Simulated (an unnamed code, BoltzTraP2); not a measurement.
# Carriers in CdS (Greenockite), part 2 of 4

Aim: where do the bands of CdS (Greenockite) have their extrema, how heavy are electrons and holes, and what Seebeck coefficient follows?

unnamed code; DFT PBEsol, scalar-relativistic, plane waves, PAW.

So far, gap on the ground-state mesh (eV): step 2 (a first look on a coarse mesh) 1.06; step 3 (relaxing the atoms, k-mesh 9×9×4, smearing width 0.02 eV) 1.06.

The database entry behind the starting cell differs from later determinations by our own check (about 0.35 % long), so it need not match the best structure at ambient conditions.

### 4. Bands over the whole zone

Transport needs the bands over the whole zone. They are solved at fixed density on 18×18×10 points, with empty bands.

input.yaml

```yaml
crystal:
  lattice:
    - [4.1499997542, 0.0, 0.0]
    - [-2.0749998771, 3.5940052129, 0.0]
    - [0.0, 0.0, 6.737]
  atoms:
    - { symbol: Cd, position: [0.3333333333, 0.6666666667, -0.0010371556] }
    - { symbol: Cd, position: [0.6666666667, 0.3333333333, 0.4989628444] }
    - { symbol: S, position: [0.3333333333, 0.6666666667, 0.3760371556] }
    - { symbol: S, position: [0.6666666667, 0.3333333333, 0.8760371556] }
kpoints:
  mp_grid: { grid: [9, 9, 4] }
  band_path:
    path:
      - [[0.0, 0.0, 0.0], [0.5, 0.0, 0.0], [0.33333333, 0.33333333, 0.0], [0.0, 0.0, 0.0], [0.0, 0.0, 0.5], [0.5, 0.0, 0.5], [0.33333333, 0.33333333, 0.5], [0.0, 0.0, 0.5]]
      - [[0.5, 0.0, 0.5], [0.5, 0.0, 0.0]]
      - [[0.33333333, 0.33333333, 0.5], [0.33333333, 0.33333333, 0.0]]
    npoints: 8
hamiltonian:
  xc: pbesol
scf:
  occupations: { method: gaussian, width: 0.01 }
  n_extra_bands: 10
output:
  eigenvalues: true
  boltztrap: { nscf_kmesh: [18, 18, 10] }
checkpoint:
  read: start.run
  write: ck
  compress: false
  write_wavefunctions: false
  write_every: 100000
```

Command:

```bash
> dft run input.yaml --threads 4 --pin off --max-ram 9216MiB --backend cpu --events-out ev --progress --plain --runs-dir out
```

Numbers of over 12 decimals in the logs are rounded to 6 here.

The log of the run:

```text
Warning: checkpoint.read: basis.xc_grid differs: saved 2, current 1 (points along each axis for each point of the dense box; where the key is left out runs that use forces, runs that use the stress, dielectric runs by a finite field, finite-displacement phonons, runs of phonons.displacement_patterns under a GGA or a meta-GGA, phonons by method: dfpt, dielectric runs by the response, runs on support functions, runs on [...]
[...]
Crystal: 4 atoms, lattice volume = 100.483 Å³
Basis set: ecut = 420 eV, 1973 PW (Γ)
Bands: 36, of which v1, the nominal top of the filled ones, is band 26 counted from 1 (25 counted from 0)
Symmetry: 12 space group operations
[...]
k-points: 36 of 324 (time reversal used)
[...]
SCF iter   1: F=—  HF=-18140.447809 eV  |F-HF|=—  |Δ(HF+E_count)|=         —  Δρ=1.44e-6  dr2=1.34e-9  ethr=1.63e-7  ⟨swp⟩=3.1  Hψ=9133  notcnv=0
eigensolver tolerance schedule: the retry pair's looser diagonalisation over-reported the residual by 63100.84 of it (diagonalisation noise at an unbounded share of the residual, at the tolerance the schedule requests for it); recorded, not acted on — ethr = c·dr2/N_el stays at c = 1.0e-1
[...]
SCF iter   2: F=-18140.447809 eV  HF=-18140.447809 eV  |F-HF|=3.49e-10  |Δ(HF+E_count)|=   5.42e-8  Δρ=7.02e-7  dr2=3.45e-10  ethr=2.59e-12  ⟨swp⟩=4.8  Hψ=4020  notcnv=0
SCF 1 converged in 2 iterations: F = -18140.447809 eV  dr2 = 3.45e-10
[...]
NSCF: frozen V_eff on 75 k-points
[...]
SCF converged after 2 iterations
Free energy (F): -18140.447809 eV
[...]
Internal energy: -18140.447809 eV  (E = F + TS)
E sigma→0 (E₀):  -18140.447809 eV
Fermi energy:    7.153261 eV
[...]
--- Band table (eV; the first three rows and the last of 36) ---
  k-point 0: bands = [... 22 lower, 5.8667, 6.5850, 6.6231, 6.6231, 7.6834, 9.2690, 12.9794, 12.9794, ... 6 higher]
  k-point 1: bands = [... 22 lower, 5.9711, 5.9711, 6.5054, 6.5054, 8.5960, 9.3466, 12.7987, 13.0474, ... 6 higher]
  k-point 2: bands = [... 22 lower, 6.2316, 6.2316, 6.2316, 6.2316, 9.3425, 9.3425, 12.6566, 12.6566, ... 6 higher]
  k-point 35: bands = [... 22 lower, 4.1874, 4.1874, 5.5178, 5.5178, 10.9074, 10.9074, 12.5959, 12.5959, ... 6 higher]
```

Wall time 15 s (4 threads of Intel Xeon Platinum 8259CL at 2.50GHz (Skylake/Cascade Lake), shared host); peak memory 0.67 GiB; 58 s of CPU time.

Numbers from this step:

| Item | Value |
| --- | --- |
| energy per atom | -4535.1120 eV |

Electronic bands along the path, in eV, zero at the Fermi level of the run; v1 is the highest filled band, c1 the lowest empty one:

```
    point     v4     v3     v2     v1    c1    c2    c3    c4
        Γ  -1.29  -0.57  -0.53  -0.53  0.53  2.12  5.83  5.83
  halfway  -2.49  -1.89  -1.02  -0.91  2.33  3.35  4.85  5.75
        M  -3.17  -2.40  -1.82  -1.28  3.07  3.22  4.46  5.74
  halfway  -3.23  -2.71  -1.97  -1.75  3.69  4.06  4.29  5.78
        K  -3.63  -2.38  -2.38  -2.18  4.01  4.47  4.47  6.47
  halfway  -2.94  -2.20  -1.21  -1.14  2.77  3.89  4.90  5.16
        Γ  -1.29  -0.57  -0.53  -0.53  0.53  2.12  5.83  5.83
  halfway  -1.18  -1.18  -0.65  -0.65  1.44  2.19  5.64  5.89
        A  -0.92  -0.92  -0.92  -0.92  2.19  2.19  5.50  5.50
  halfway  -1.86  -1.86  -1.43  -1.43  3.17  3.17  4.75  4.75
        L  -1.88  -1.88  -1.85  -1.85  2.83  2.83  4.73  4.73
  halfway  -2.50  -2.50  -1.69  -1.69  3.37  3.37  5.06  5.06
        H  -2.97  -2.97  -1.64  -1.64  3.75  3.75  5.44  5.44
  halfway  -1.88  -1.88  -1.72  -1.72  3.51  3.51  4.75  4.75
        A  -0.92  -0.92  -0.92  -0.92  2.19  2.19  5.50  5.50
jump to L  -1.88  -1.88  -1.85  -1.85  2.83  2.83  4.73  4.73
  halfway  -2.67  -2.25  -1.63  -1.47  2.67  3.25  4.93  4.97
        M  -3.17  -2.40  -1.82  -1.28  3.07  3.22  4.46  5.74
jump to H  -2.97  -2.97  -1.64  -1.64  3.75  3.75  5.44  5.44
  halfway  -3.44  -2.43  -2.00  -2.00  4.16  4.16  4.45  6.08
        K  -3.63  -2.38  -2.38  -2.18  4.01  4.47  4.47  6.47
```

The electronic bands as a text plot (rows in eV, shown from -4.9 to 4.7 only):

```
    4.5 |     +++++ ++++++                +              + ++ + +
    4.1 |          +++++++                                    +++
    3.7 |         ++   +  +                  ++++++          +
    3.3 |   +++++++     ++ +          +     +      +++   ++++
    2.9 |  +  ++++        + +        + +++++          +    ++
    2.5 | + ++               +     ++                  + ++
    2.1 |+                 +  +++++                     +
    1.7 |  +                +    +
    1.3 | +                     +
    0.9 |+                   + +
    0.5 |                     +
    0.1 |
   -0.3 |
   -0.7 |***                *******
   -1.1 |   *****         ** *********                ***
   -1.5 |***  *  **     **  **      ****     ****    **  *****
   -1.9 | ***  ****** **   **    *    *******    *****   * ** *
   -2.3 |  * *****  **    **                *     *      ****  **
   -2.7 |   *     *** * ** *      *          ** **        *  **
   -3.1 |   ********   ****        ***         *      ***  ***
   -3.5 |    *      *** **        *   *              *        ***
   -3.9 |     ******  **         *     *          ***       *
   -4.3 |    *      *******             *        *        **  ***
   -4.7 |**** ******       ******        ********        *****
         Γ      M    K        Γ   A       L    H       A|L M|H  K
```

The path shows a direct gap of 1.06 eV (valence top at Γ, conduction bottom at Γ).

### 5. Effective masses

Central differences along 13 directions give the curvature at each extremum. Two step lengths are used, which the caption names.

input.yaml, the sections that differ from step 4:

```yaml
kpoints:
  mp_grid: { grid: [9, 9, 4] }
output:
  eigenvalues: true
  eigenstates:
    kpoints:
      - [0.0, 0.0, 0.0]
      - [0.005283944, -0.002641972, 0.0]
      - [0.0, 0.00457603, 0.0]
      - [0.0, 0.0, 0.008577815]
      - [0.003736312, 0.001367585, 0.0]
      - [0.003736312, -0.005103898, 0.0]
      - [0.003736312, -0.001868156, 0.006065431]
      - [0.003736312, -0.001868156, -0.006065431]
      [... 98 more points cut here ...]
# crystal, hamiltonian, scf, checkpoint: as in step 4
```

The log of the run:

```text
[...]
Crystal: 4 atoms, lattice volume = 100.483 Å³
Basis set: ecut = 420 eV, 1973 PW (Γ)
Bands: 36, of which v1, the nominal top of the filled ones, is band 26 counted from 1 (25 counted from 0)
Symmetry: 12 space group operations
[...]
k-points: 36 of 324 (time reversal used)
[...]
SCF iter   2: F=-18140.447809 eV  HF=-18140.447809 eV  |F-HF|=3.49e-10  |Δ(HF+E_count)|=   5.42e-8  Δρ=7.02e-7  dr2=3.45e-10  ethr=2.59e-12  ⟨swp⟩=4.8  Hψ=4020  notcnv=0
SCF 1 converged in 2 iterations: F = -18140.447809 eV  dr2 = 3.45e-10
[...]
SCF converged after 2 iterations
Free energy (F): -18140.447809 eV
[...]
Internal energy: -18140.447809 eV  (E = F + TS)
E sigma→0 (E₀):  -18140.447809 eV
Fermi energy:    7.153261 eV
[...]
--- Band table (eV; the first three rows and the last of 36) ---
  k-point 0: bands = [... 22 lower, 5.8667, 6.5850, 6.6231, 6.6231, 7.6834, 9.2690, 12.9794, 12.9794, ... 6 higher]
  k-point 1: bands = [... 22 lower, 5.9711, 5.9711, 6.5054, 6.5054, 8.5960, 9.3466, 12.7987, 13.0474, ... 6 higher]
  k-point 2: bands = [... 22 lower, 6.2316, 6.2316, 6.2316, 6.2316, 9.3425, 9.3425, 12.6566, 12.6566, ... 6 higher]
  k-point 35: bands = [... 22 lower, 4.1874, 4.1874, 5.5178, 5.5178, 10.9074, 10.9074, 12.5959, 12.5959, ... 6 higher]
```

Wall time 7.7 s (4 threads); peak memory 0.54 GiB.

This step gave:

| Quantity | Value |
| --- | --- |
| gap | 1.060 eV |
| least direct gap at the extrema | 1.060 eV |

Principal masses from central differences at 0.008 and 0.03 1/Å; none where several bands meet, where no mass tensor could be fitted or where the gap at the point is too small for a parabola. Band extrema:

```
      band  point  k1  k2  k3  valleys in the zone  degeneracy  E - E_VBM (eV)  direct gap there (eV)  m1 (m_e)  m2 (m_e)  m3 (m_e)  DOS mass of one valley (m_e)  conductivity mass (m_e)  non-parabolicity (1/eV)
conduction      Γ   0   0   0                    1           1            1.06                   1.06     0.111     0.119     0.119                         0.116                    0.116                     0.89
   valence      Γ   0   0   0                    1           2               0                   1.06         -         -         -                             -                        -                        -
```

Cartesian directions of the cell. Directional masses, by row:

```
      band  point  branch from the edge  offset from the edge (eV)  m along 100 (m_e)  m along 010 (m_e)  m along 001 (m_e)  m along 110 (m_e)  m along 101 (m_e)  m along 011 (m_e)  m along 111 (m_e)
conduction      Γ                     1                          0              0.119              0.119              0.111              0.119              0.115              0.115              0.116
   valence      Γ                     1                          0               1.58               1.59               1.65               1.59               1.62               1.62               1.61
   valence      Γ                     2                          0              0.119              0.119               1.65              0.119              0.227              0.227              0.175
   valence      Γ                     3                     0.0381              0.846              0.846              0.107              0.846              0.193              0.193              0.267
```

The band alignment (eV, zero at the valence-band maximum):

```
              energy (eV)
conduction Γ         1.06
   valence Γ         0.00
   valence Γ         0.00
   valence Γ        -0.04
```

The refined gap is 1.060 eV, within a few meV of the value on the ground-state mesh.

(Part 2 of 4 ends here.)

[Launcher and loader lines and one remark on files are left out of these logs.]

[Logs are printed without paths, hosts, clocks, repeated set-up lines and the standing remarks that a program may print on its own settings, such as how far it seeks lower states.]

[Hosts, paths, dates, database ids (printed as entryN), source tags and the programs' standing remarks are cut or masked in the printed files.]
